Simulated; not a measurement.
# The (311) face of bcc Na (18-atom slab): surface electronic structure, part 2 of 3

Aim: the bands that angle-resolved photoemission would see on the (311) face of bcc Na (18-atom slab), and the vacuum level.

DFT, PBE, plane-wave PAW, default files, scalar-relativistic (the session's first sound run).

So far, work function, upper face (eV): step 3 (relaxation) 2.69.

## Step 4: Layer-resolved bands, DOS and potential

This is the main run. States are solved along the surface zone's path and weighed by where they lie along the normal, since photoemission sees the top layers.

File input.yaml:

```yaml
crystal:
  lattice:
    - [6.0556624741, 0.0, 0.0]
    - [-9.0834937111, 10.0421801418, 0.0]
    - [0.0, 0.0, 26.9741084086]
  atoms:
    - { symbol: Na, position: [0.3803722391, 0.9202481593, 0.6888091433] }
    - { symbol: Na, position: [0.8129734582, 0.5419823054, 0.671416786] }
    - { symbol: Na, position: [0.2362143356, 0.1574762237, 0.6489707871] }
    - { symbol: Na, position: [0.6793431782, 0.7862287854, 0.6301764769] }
    - { symbol: Na, position: [0.1301566687, 0.4201044457, 0.6079643288] }
    - { symbol: Na, position: [0.6064984948, 0.0709989965, 0.5753961179] }
    - { symbol: Na, position: [0.0681818181, 0.712121212, 0.559829205] }
    - { symbol: Na, position: [0.5227272721, 0.348484848, 0.535897523] }
    - { symbol: Na, position: [0.9772727276, 0.984848485, 0.511965841] }
    - { symbol: Na, position: [0.4318181816, 0.621212121, 0.488034159] }
    - { symbol: Na, position: [0.8863636371, 0.257575758, 0.464102477] }
    - { symbol: Na, position: [0.3409090911, 0.893939394, 0.440170795] }
    - { symbol: Na, position: [0.8025924143, 0.5350616095, 0.4246038821] }
    - { symbol: Na, position: [0.2789342405, 0.1859561603, 0.3920356712] }
    - { symbol: Na, position: [0.7297477309, 0.8198318206, 0.3698235231] }
    - { symbol: Na, position: [0.1728765735, 0.4485843823, 0.3510292129] }
    - { symbol: Na, position: [0.5961174509, 0.0640783006, 0.328583214] }
    - { symbol: Na, position: [0.0287186701, 0.6858124467, 0.3111908567] }
kpoints:
  mp_grid: { grid: [8, 8, 1] }
scf:
  occupations: { method: fermi_dirac, width: 0.05 }
  n_extra_bands: 41
hamiltonian:
  xc: pbe
  pseudopotentials: { kind: paw }
output:
  forces: true
  write_potential: true
  volumetric_format: []
  dos:
    projected:
      site_lists:
        layer_1: [0]
        layer_2: [1]
        layer_3: [2]
        middle: [6, 7, 8, 9, 10, 11]
        other_layers: [3, 4, 5, 12, 13, 14, 15, 16, 17]
    de: 0.05
    e_range: [-30, 12]
    method: { smearing: { sigma: 0.15, scheme: gaussian } }
  eigenstates:
    kpoints:
      - [0.5, 0.0, 0.0]
      - [0.45, 0.0, 0.0]
      - [0.4, 0.0, 0.0]
      - [0.35, 0.0, 0.0]
      - [0.3, 0.0, 0.0]
      - [0.25, 0.0, 0.0]
      # [... 26 more points ...]
      - [0.375, -0.375, 0.0]
      - [0.4375, -0.4375, 0.0]
    e_range: [-8.0, 4.0]
    unfold:
      supercell_matrix: [[1, 0, 0], [0, 1, 0], [0, 0, 1]]
      layers:
        axis: 3
        edges: [0.1629, 0.408319, 0.408419, 0.591579, 0.591679, 0.837098]
```

Started as:

```bash
$ dft run input.yaml --threads 4 --pin off --max-ram 14336MiB --backend cpu --events-out ev --progress --plain --runs-dir out
```

Numbers of over 12 decimals in the logs are rounded to 6 here.

Log:

```text
[...]
Crystal: 18 atoms, lattice volume = 1640.351 Å³
Basis set: ecut = 420 eV, 32153 PW (Γ), exchange–correlation on 90×192×384 points (8 copies of the dense FFT grid, shifted against one another)
Bands: 122, of which v1, the nominal top of the filled ones, is band 81 counted from 1 (80 counted from 0)
Symmetry: 4 space group operations
[...]
k-points: 21 of 64
[...]
SCF iter   1: F=—  HF=-26753.725836 eV  |F-HF|=—  |Δ(HF+E_count)|=         —  Δρ=8.63e-4  dr2=1.53e-1  ethr=1.77e-3  ⟨swp⟩=9.1  Hψ=13317  notcnv=0  defer=354
[...]
SCF iter   7: F=-26753.700823 eV  HF=-26753.700823 eV  |F-HF|=2.92e-8  |Δ(HF+E_count)|=   4.60e-8  Δρ=1.93e-6  dr2=4.87e-8  ethr=6.17e-11  ⟨swp⟩=22.7  Hψ=22172  notcnv=0
SCF 1 converged in 7 iterations: F = -26753.700823 eV  dr2 = 4.87e-8
[...]
SCF converged after 7 iterations
Free energy (F): -26753.700823 eV
[...]
Internal energy: -26753.619187 eV  (E = F + TS)
E sigma→0 (E₀):  -26753.660005 eV
Entropy (-TS):   -0.081636 eV (-4.535 meV/atom)
Fermi energy:    -0.826811 eV
[...]
--- Forces (eV/Å), atoms counted from 1 ---
  atom   1  Na    -0.00000000    -0.00630069     0.01196752
  atom   2  Na    -0.00000000    -0.00118454    -0.00193016
  atom   3  Na     0.00000000     0.00151888     0.00009680
  atom   4  Na    -0.00000000    -0.00189758    -0.00089018
  atom   5  Na    -0.00000000    -0.00682103    -0.00216334
  atom   6  Na     0.00000000     0.01368409    -0.01070714
  atom   7  Na     0.00000000     0.01151159    -0.05075522
  atom   8  Na    -0.00000000    -0.00852170     0.01690262
  atom   9  Na    -0.00000000    -0.01044397    -0.04032142
  atom  10  Na     0.00000000     0.01044397     0.04032142
  atom  11  Na     0.00000000     0.00852170    -0.01690262
  atom  12  Na    -0.00000000    -0.01151159     0.05075522
  atom  13  Na    -0.00000000    -0.01368409     0.01070714
  atom  14  Na     0.00000000     0.00682103     0.00216334
  atom  15  Na     0.00000000     0.00189758     0.00089018
  atom  16  Na    -0.00000000    -0.00151888    -0.00009680
  atom  17  Na     0.00000000     0.00118454     0.00193016
  atom  18  Na     0.00000000     0.00630069    -0.01196752
  max |Σ_I F_I| component: 3.47e-18 eV/Å
--- Band table (eV; the first three rows and the last of 21) ---
  k-point 0: bands = [... 77 lower, -1.7530, -1.7129, -1.0659, -0.7744, -0.7038, 0.0379, 0.3404, 0.3686, ... 37 higher]
  k-point 1: bands = [... 77 lower, -1.9316, -1.3644, -1.0904, -1.0117, -0.3677, 0.0292, 0.1069, 0.2088, ... 37 higher]
  k-point 2: bands = [... 77 lower, -1.5064, -1.3765, -1.0439, -0.8411, -0.2213, 0.0055, 0.1024, 0.1722, ... 37 higher]
  k-point 20: bands = [... 77 lower, -1.7514, -1.3809, -1.3329, -1.1984, -0.9062, -0.7847, -0.7279, -0.6361, ... 37 higher]
```

The job ended after 6 min (4 threads of Arm Neoverse N1, shared host; peak memory 6.3 GiB; 24 min of CPU time).

This step gave:

| Quantity | Value |
| --- | --- |
| Fermi energy | -0.8268 eV |
| share of occupied states in no projected shell | 0.0056 of the occupied states in the window |
| DOS at the Fermi level | 10.14 states/eV/cell |

A(k,E), total over k along the path and E. Zero: Fermi level.

Ten even steps from '0' (0.0 eV⁻¹) to '9' (12.4 eV⁻¹), each cell a mean:
```
676578888898566676767888999655
765677867778766767777877786767
555446787687555554677788876665
454565666866445456456776544434
345554346565454555664356433554
556654543445533335655543444345
555543221124544444543211343445
332234322222333343233322245433
333322112211345532212212223443
432112333212443321111233332234
232221112111221122221112111222
012222111221011111222211111110
000011111111000001011111111000
000000000000000000000000000000
000000000000000000000000000000
000000000000000000000000000000
000000000000000000000000000000
000000000000000000000000000000
000000000000000000000000000000
000000000000000000000000000000
000000000000000000000000000000
000000000000000000000000000000
```
Columns: k along the path (Å⁻¹) from 0 to 2.49 (not evenly spaced); rows upwards: E (eV) from -7.7 to 3.7.

A(k,E), top over k along the path and E. Zero: Fermi level.

Values in eV⁻¹, 12 rows by 16 columns, each cell a mean:
```
2.61 2.22 2.57 2.91 2.77 3.03 2.71 2.45 2.59 2.38 2.47 2.86 2.79 3.25 2.74 2.48
2.14 2.19 2.29 2.67 2.85 2.92 2.36 2.24 2.23 2.25 2.48 2.77 2.85 2.24 2.22 2.13
1.98 2.28 2.23 1.82 1.99 2.13 2.04 1.84 1.87 2.35 2.43 1.95 2.01 1.77 1.84 1.96
1.83 1.90 1.67 1.26 0.94 1.14 1.68 1.74 1.71 1.72 1.58 1.13 1.00 1.49 1.72 1.85
1.42 1.17 0.99 1.02 1.04 0.82 1.21 1.84 1.60 1.04 0.78 0.99 1.04 1.10 1.51 1.54
1.16 0.98 0.79 0.87 0.89 0.75 1.02 0.85 0.79 0.82 0.75 0.83 0.85 0.81 0.73 1.05
0.17 0.33 0.53 0.53 0.46 0.66 0.34 0.23 0.30 0.45 0.61 0.57 0.46 0.49 0.37 0.19
0.03 0.03 0.04 0.11 0.15 0.09 0.04 0.03 0.04 0.04 0.05 0.11 0.15 0.09 0.04 0.03
0.02 0.02 0.02 0.02 0.02 0.02 0.02 0.02 0.02 0.02 0.02 0.02 0.02 0.02 0.02 0.02
0.01 0.01 0.01 0.01 0.01 0.01 0.01 0.01 0.01 0.01 0.01 0.01 0.01 0.01 0.01 0.01
0.01 0.01 0.01 0.01 0.01 0.01 0.01 0.01 0.01 0.01 0.01 0.01 0.01 0.01 0.01 0.01
0.01 0.01 0.01 0.01 0.01 0.01 0.01 0.01 0.01 0.01 0.01 0.01 0.01 0.01 0.01 0.01
```
Columns: k along the path (Å⁻¹) from 0 to 2.49 (not evenly spaced); rows upwards: E (eV) from -7.7 to 3.7.

A(k,E), middle over k along the path and E. Zero: Fermi level.

Values in eV⁻¹, 12 rows by 16 columns, each cell a mean:
```
2.03 1.76 2.39 2.76 2.71 2.93 2.20 2.17 2.13 2.24 2.14 2.63 2.78 3.82 2.48 1.80
2.05 1.73 2.05 3.18 2.77 3.18 2.70 2.03 2.23 1.93 2.61 3.12 2.92 2.76 2.36 2.31
1.83 2.09 2.42 1.99 3.16 2.89 1.93 2.08 2.07 2.52 2.69 2.50 2.92 1.57 1.88 1.78
2.52 3.04 2.28 1.75 0.96 1.49 2.39 1.67 1.61 2.40 2.22 1.44 1.11 2.00 1.60 2.34
1.63 1.35 1.58 1.27 0.98 1.13 1.33 2.41 2.47 1.59 1.21 1.25 0.92 1.28 2.42 1.80
2.13 1.32 0.76 1.23 1.61 0.73 1.76 1.66 1.29 0.81 0.66 1.07 1.64 1.49 1.25 2.03
0.47 1.02 1.26 0.83 0.56 1.26 0.76 0.66 0.75 1.17 1.35 0.94 0.53 0.71 0.76 0.53
0.05 0.06 0.09 0.31 0.46 0.24 0.07 0.05 0.07 0.08 0.11 0.33 0.47 0.27 0.08 0.05
0.02 0.02 0.03 0.03 0.03 0.03 0.02 0.02 0.02 0.03 0.03 0.03 0.03 0.03 0.03 0.02
0.01 0.01 0.02 0.02 0.02 0.02 0.01 0.01 0.01 0.01 0.02 0.02 0.02 0.02 0.01 0.01
0.01 0.01 0.01 0.01 0.01 0.01 0.01 0.01 0.01 0.01 0.01 0.01 0.01 0.01 0.01 0.01
0.01 0.01 0.01 0.01 0.01 0.01 0.01 0.01 0.01 0.01 0.01 0.01 0.01 0.01 0.01 0.01
```
Columns: k along the path (Å⁻¹) from 0 to 2.49 (not evenly spaced); rows upwards: E (eV) from -7.7 to 3.7.

Peaks of A(k,E) at the labelled points: for each region the eleven nearest the zero at most, each over 6 % of that point's highest, and the highest may be left out; weight and spread sum the levels within three half widths or 0.3 eV, so near peaks share levels. Peaks of the spectral function, the first 40 of 165 rows:

| point | weight on | E (eV) | A (1/eV) | weight near the peak | rms spread of levels (eV) |
| --- | --- | --- | --- | --- | --- |
| (½,0) | total | -1.9 | 6.076 | 2 | 0.035 |
| (½,0) | total | -1.16 | 9.141 | 4 | 0.093 |
| (½,0) | total | -0.52 | 8.644 | 3 | 0.054 |
| (½,0) | total | -0.18 | 4.838 | 2 | 0.125 |
| (½,0) | total | 0.34 | 9.523 | 4 | 0.076 |
| (½,0) | total | 0.44 | 9.495 | 5 | 0.147 |
| (½,0) | total | 0.86 | 8.609 | 4 | 0.13 |
| (½,0) | total | 1.58 | 8.901 | 3 | 0.056 |
| (½,0) | total | 1.94 | 7.991 | 3 | 0.12 |
| (½,0) | total | 2.3 | 5.983 | 3 | 0.104 |
| (½,0) | total | 2.52 | 8.851 | 5 | 0.174 |
| (½,0) | top | -1.9 | 1.125 | 0.351 | 0.035 |
| (½,0) | top | -1.22 | 2.29 | 1.102 | 0.095 |
| (½,0) | top | -0.52 | 3.038 | 1.059 | 0.053 |
| (½,0) | top | -0.18 | 1.645 | 0.684 | 0.125 |
| (½,0) | top | 0.46 | 2.804 | 1.384 | 0.148 |
| (½,0) | top | 0.88 | 2.993 | 1.414 | 0.13 |
| (½,0) | top | 1.58 | 3.059 | 1.057 | 0.057 |
| (½,0) | top | 1.94 | 2.701 | 1.06 | 0.122 |
| (½,0) | top | 2.28 | 1.994 | 0.825 | 0.108 |
| (½,0) | top | 2.62 | 2.455 | 1.168 | 0.131 |
| (½,0) | top | 3.06 | 4.239 | 2.452 | 0.154 |
| (½,0) | middle | -1.88 | 3.828 | 1.297 | 0.035 |
| (½,0) | middle | -1.14 | 4.82 | 1.794 | 0.076 |
| (½,0) | middle | -0.52 | 2.558 | 0.88 | 0.056 |
| (½,0) | middle | -0.18 | 1.54 | 0.632 | 0.124 |
| (½,0) | middle | 0.34 | 4.992 | 1.945 | 0.071 |
| (½,0) | middle | 0.86 | 2.602 | 1.163 | 0.131 |
| (½,0) | middle | 1.06 | 1.739 | 0.882 | 0.101 |
| (½,0) | middle | 1.58 | 2.713 | 0.862 | 0.052 |
| (½,0) | middle | 1.94 | 2.528 | 0.859 | 0.111 |
| (½,0) | middle | 2.5 | 3.974 | 1.594 | 0.102 |
| (½,0) | middle | 3.06 | 3.309 | 1.761 | 0.148 |
| Γ | total | -2.4 | 3.451 | 1 | 0 |
| Γ | total | -1.54 | 7.382 | 3 | 0.081 |
| Γ | total | -0.9 | 6.656 | 2 | 0.02 |
| Γ | total | -0.24 | 4.149 | 2 | 0.146 |
| Γ | total | 0.08 | 6.334 | 2 | 0.035 |
| Γ | total | 0.88 | 4.793 | 2 | 0.151 |
| Γ | total | 1.2 | 12.98 | 4 | 0.029 |

The DOS has structure finer than the step of the table below, so its rows give means over 1 eV, whole bins alone (the curve runs from -27.4 to 4.22 eV). Peaks (eV: height): total -25.0: 261; Na 3s -1.3: 7.94, -0.7: 8.16, -0.1: 9.12; Na 3p* 4.0: 23.2; Na 2p -25.0: 261.

* holds the states left over by the projection beside any projected weight of its own. DOS against E, zero at the Fermi level; means over each step; values in states/eV/cell:

| E (eV) | total | Na 3s | Na 3p* | Na 2p |
| --- | --- | --- | --- | --- |
| -26 | 2.59 | 8.3e-4 | 0 | 2.59 |
| -25 | 105 | 0.0433 | 0 | 105 |
| -24 | 0.00494 | 0 | 0 | 0.00494 |
| -23 | 0 | 0 | 0 | 0 |
| -22 | 0 | 0 | 0 | 0 |
| -21 | 0 | 0 | 0 | 0 |
| -20 | 0 | 0 | 0 | 0 |
| -19 | 0 | 0 | 0 | 0 |
| -18 | 0 | 0 | 0 | 0 |
| -17 | 0 | 0 | 0 | 0 |
| -16 | 0 | 0 | 0 | 0 |
| -15 | 0 | 0 | 0 | 0 |
| -14 | 0 | 0 | 0 | 0 |
| -13 | 0 | 0 | 0 | 0 |
| -12 | 0 | 0 | 0 | 0 |
| -11 | 0 | 0 | 0 | 0 |
| -10 | 0 | 0 | 0 | 0 |
| -9 | 0 | 0 | 0 | 0 |
| -8 | 0 | 0 | 0 | 0 |
| -7 | 0 | 0 | 0 | 0 |
| -6 | 0 | 0 | 0 | 0 |
| -5 | 0 | 0 | 0 | 0 |
| -4 | 0 | 0 | 0 | 0 |
| -3 | 1.35 | 1.34 | 0.00619 | 0 |
| -2 | 4.79 | 4.73 | 0.0595 | 0 |
| -1 | 7.48 | 7.20 | 0.278 | 0 |
| 0 | 9.58 | 8.23 | 1.35 | 0 |
| 1 | 12.2 | 6.15 | 6.10 | 0 |
| 2 | 14.1 | 3.60 | 10.5 | 0 |
| 3 | 19.0 | 1.72 | 17.3 | 0 |

Simulated valence spectra by photon energy, shown to 13 eV, since a deeper line would dwarf them at some energies; the 100 % can be that line's tail at the edge; this run's widths, added to any smearing of the DOS itself: Gaussian 0.2 eV, Lorentzian 0.1 eV plus 0.03 an eV of depth. The intensity by binding energy, zero at the Fermi level; values in % of the maximum within 13 eV:

| binding energy (eV) | 21.2 eV | 60 eV | 150 eV | 1486.7 eV | 8047.8 eV |
| --- | --- | --- | --- | --- | --- |
| -1 | 1.39 | 11.7 | 11.3 | 2.85 | 1.69 |
| 0 | 60.8 | 65.7 | 65.1 | 59.6 | 58.7 |
| 1 | 88.3 | 86.4 | 89.3 | 90.2 | 90.1 |
| 2 | 58.9 | 58.9 | 62.9 | 63.2 | 63.4 |
| 3 | 17.0 | 26.5 | 27.9 | 20.2 | 19.3 |
| 4 | 1.03 | 16.8 | 16.3 | 3.32 | 1.55 |
| 5 | 0.434 | 18.0 | 17.4 | 2.93 | 0.956 |
| 6 | 0.248 | 19.8 | 19.0 | 3.01 | 0.812 |
| 7 | 0.163 | 21.9 | 21.1 | 3.23 | 0.783 |
| 8 | 0.115 | 24.5 | 23.6 | 3.55 | 0.807 |
| 9 | 0.0860 | 27.6 | 26.6 | 3.96 | 0.865 |
| 10 | 0.0668 | 31.3 | 30.2 | 4.47 | 0.951 |
| 11 | 0.0534 | 35.9 | 34.6 | 5.10 | 1.07 |
| 12 | - | 41.5 | 40.0 | 5.89 | 1.22 |

Maxima picked by a test of local sharpness, so broad peaks and shoulders can be missing; peaks within 0.45 eV of a curve's cut are left out. Valence peaks, by row:

| photon energy (eV) | binding energy (eV) | height (% of the maximum within 13 eV) | main shell | its share (%) |
| --- | --- | --- | --- | --- |
| 21.2 | 1.2 | 91.21 | Na 3s | 98.24 |
| 21.2 | 0.65 | 99.12 | Na 3s | 96.5 |
| 21.2 | 0.2 | 100 | Na 3s | 94.16 |
| 60 | 25.15 | 32765 | Na 2p | 100 |
| 60 | 1.2 | 88.1 | Na 3s | 82.8 |
| 60 | 0.65 | 96.12 | Na 3s | 81.61 |
| 60 | 0.2 | 100 | Na 3s | 78.85 |
| 150 | 25.1 | 31562 | Na 2p | 100 |
| 150 | 1.2 | 91.7 | Na 3s | 85.1 |
| 150 | 0.65 | 98.58 | Na 3s | 84.77 |
| 150 | 0.2 | 100 | Na 3s | 83 |
| 1487 | 25.05 | 4659 | Na 2p | 99.99 |
| 1487 | 1.2 | 93.78 | Na 3s | 97.93 |
| 1487 | 0.7 | 100 | Na 3s | 97.93 |
| 1487 | 0.25 | 97.97 | Na 3s | 97.68 |
| 8048 | 25.05 | 936.2 | Na 2p | 99.96 |
| 8048 | 1.2 | 93.87 | Na 3s | 99.59 |
| 8048 | 0.7 | 100 | Na 3s | 99.59 |
| 8048 | 0.25 | 97.47 | Na 3s | 99.54 |

From the Fermi level. Planar mean, electrostatic potential against z:

| z (Å) | planar mean, electrostatic potential (eV) |
| --- | --- |
| 0.0 | 2.69 |
| 0.5 | 2.69 |
| 1.0 | 2.69 |
| 1.5 | 2.69 |
| 2.0 | 2.69 |
| 2.5 | 2.69 |
| 3.0 | 2.69 |
| 3.5 | 2.69 |
| 4.0 | 2.69 |
| 4.5 | 2.69 |
| 5.0 | 2.68 |
| 5.5 | 2.66 |
| 6.0 | 2.62 |
| 6.5 | 2.53 |
| 7.0 | 2.33 |
| 7.5 | 1.90 |
| 8.0 | 0.740 |
| 8.5 | -0.924 |
| 9.0 | -1.23 |
| 9.5 | -1.30 |
| 10.0 | -1.13 |
| 10.5 | -0.748 |
| 11.0 | -0.285 |
| 11.5 | -1.10 |
| 12.0 | -1.08 |
| 12.5 | -0.841 |
| 13.0 | -0.783 |
| 13.5 | -0.773 |
| 14.0 | -0.790 |
| 14.5 | -0.850 |
| 15.0 | -1.11 |
| 15.5 | -1.05 |
| 16.0 | -0.275 |
| 16.5 | -0.776 |
| 17.0 | -1.15 |
| 17.5 | -1.29 |
| 18.0 | -1.23 |
| 18.5 | -0.865 |
| 19.0 | 0.827 |
| 19.5 | 1.93 |
| 20.0 | 2.35 |
| 20.5 | 2.54 |
| 21.0 | 2.63 |
| 21.5 | 2.66 |
| 22.0 | 2.68 |
| 22.5 | 2.69 |
| 23.0 | 2.69 |
| 23.5 | 2.69 |
| 24.0 | 2.69 |
| 24.5 | 2.69 |
| 25.0 | 2.69 |
| 25.5 | 2.69 |
| 26.0 | 2.69 |
| 26.5 | 2.69 |

Window up to 4.2 eV. Shell moments, by row:

| element | shell | occupied states an atom | centre of occupied part (eV) | rms width of occupied part (eV) | centre up to the window's top (eV) | rms width up to the window's top (eV) |
| --- | --- | --- | --- | --- | --- | --- |
| Na | 3s | 0.96 | -1.284 | 1.449 | 6.85e-4 | 1.826 |
| Na | 2p | 5.998 | -25.08 | 0.1848 | -25.08 | 0.1848 |
| Na | 3p* | 0.04101 | -0.6149 | 0.5763 | 2.819 | 1.109 |

Table of broadened DOS, unweighted empty DOS by E, zero at the Fermi level; read off at these points:

| E (eV) | broadened DOS, unweighted empty DOS (states/eV/cell) |
| --- | --- |
| -0.93 | 1.2e-4 |
| -0.72 | 0.00475 |
| -0.62 | 0.0220 |
| -0.42 | 0.268 |
| -0.33 | 0.710 |
| -0.12 | 2.96 |
| -0.03 | 4.76 |
| 0.07 | 6.66 |
| 0.17 | 8.27 |
| 0.38 | 9.97 |
| 0.47 | 10.3 |
| 0.68 | 11.2 |
| 0.78 | 11.8 |
| 0.97 | 12.7 |
| 1.18 | 12.9 |
| 1.27 | 12.8 |
| 1.48 | 12.8 |
| 1.57 | 12.8 |
| 1.77 | 13.2 |
| 1.98 | 13.9 |
| 2.08 | 14.4 |
| 2.27 | 15.4 |
| 2.38 | 16.1 |
| 2.58 | 17.4 |
| 2.67 | 17.9 |
| 2.88 | 18.5 |
| 3.08 | 19.1 |
| 3.17 | 19.5 |
| 3.38 | 20.6 |
| 3.48 | 21.3 |
| 3.67 | 22.6 |

Recipe: projected DOS times atomic cross section and asymmetry factor (linear light, 54.7° from the polarisation), occupied states only, Fermi edge at 300 K, a Lorentzian width of 0.1 eV growing by 0.03 eV per eV of binding energy, and a resolution of 0.2 eV. Each atom is damped by exp[−depth/(λ cos θ)], θ = 45° from the normal, λ from the universal curve. Curves are cut 10 eV under the photon energy, above any shell that the free atom's threshold puts out of reach, or at the lower edge of the window: 11.2 eV at 21.2 eV, 27.4 eV at 60 eV, 27.4 eV at 150 eV, 27.4 eV at 1486.7 eV and 27.4 eV at 8047.8 eV. A star in tables and legends marks shells that hold the states left over by the projection (0.6 % of the filled ones), a stand-in for orbitals that the files don't project on. Matrix elements of the solid and inelastic losses aren't modelled, nor non-dipole terms, which matter above 3 keV.

Share of each shell in the spectrum's area (%), by photon energy:

| shell | 21.2 eV | 60 eV | 150 eV | 1486.7 eV | 8047.8 eV |
| --- | --- | --- | --- | --- | --- |
| Na 3s | 97.3 | 0.3 | 0.4 | 3.1 | 14.0 |
| Na 2p | 0.0 | 99.6 | 99.6 | 96.9 | 86.0 |
| Na 3p* | 2.7 | 0.0 | 0.0 | 0.0 | 0.0 |

Cross sections used, in Mb an electron:

| shell | 21.2 eV | 60 eV | 150 eV | 1486.7 eV | 8047.8 eV |
| --- | --- | --- | --- | --- | --- |
| Na 3s | 0.098 | 0.028 | 0.0082 | 8.5e-5 | 8.8e-7 |
| Na 2p | - | 1.3 | 0.35 | 4.4e-4 | 9.0e-7 |
| Na 3p* | 0.046 | 0.020 | 0.0039 | 5.3e-6 | 1.1e-8 |

Regions along c: top from 16.0 to 22.6 Å, middle from 11.0 to 16.0 Å.

States with weight above 0.08 nearest the zero at (½,0) of the zone, within the window kept, -3.0 to 4.0 eV (levels that the program groups as degenerate share a row):

| E (eV) | weight, total | weight, top | weight, middle |
| --- | --- | --- | --- |
| -0.54 | 1.00 | 0.36 | 0.28 |
| -0.53 | 1.00 | 0.37 | 0.26 |
| -0.42 | 1.00 | 0.33 | 0.34 |
| -0.17 | 1.00 | 0.35 | 0.29 |
| 0.31 | 1.00 | 0.17 | 0.66 |
| 0.33 | 1.00 | 0.20 | 0.61 |
| 0.44 | 1.00 | 0.31 | 0.38 |
| 0.49 | 1.00 | 0.35 | 0.30 |
| 0.72 | 1.00 | 0.36 | 0.28 |
| 0.85 | 1.00 | 0.34 | 0.32 |

States with weight above 0.08 nearest the zero at (½,½) of the zone, within the window kept, -3.0 to 4.0 eV (levels that the program groups as degenerate share a row):

| E (eV) | weight, total | weight, top | weight, middle |
| --- | --- | --- | --- |
| -0.54 | 1.00 | 0.36 | 0.28 |
| -0.53 | 1.00 | 0.37 | 0.26 |
| -0.42 | 1.00 | 0.33 | 0.34 |
| -0.17 | 1.00 | 0.35 | 0.29 |
| 0.31 | 1.00 | 0.17 | 0.66 |
| 0.33 | 1.00 | 0.20 | 0.61 |
| 0.44 | 1.00 | 0.31 | 0.38 |
| 0.49 | 1.00 | 0.35 | 0.30 |
| 0.72 | 1.00 | 0.36 | 0.28 |
| 0.85 | 1.00 | 0.34 | 0.32 |

The largest force component on a free atom is 0.014 eV/Å, so the atoms are at rest for these settings too. At the Fermi level the DOS is 10.14 states/eV a cell.

(Continued in part 3 of 3.)

[Logs are printed without paths, hosts, clocks, repeated set-up lines and the standing remarks that a program may print on its own settings, such as how far it seeks lower states.]

[Hosts, paths, dates, database ids (printed as entryN), source tags and the programs' standing remarks are cut or masked in the printed files.]

[Maps of the electrostatic potential energy from the program leave out the sawtooth potential of an applied field or a dipole correction, so their vacuum need not be flat; work functions include it.]
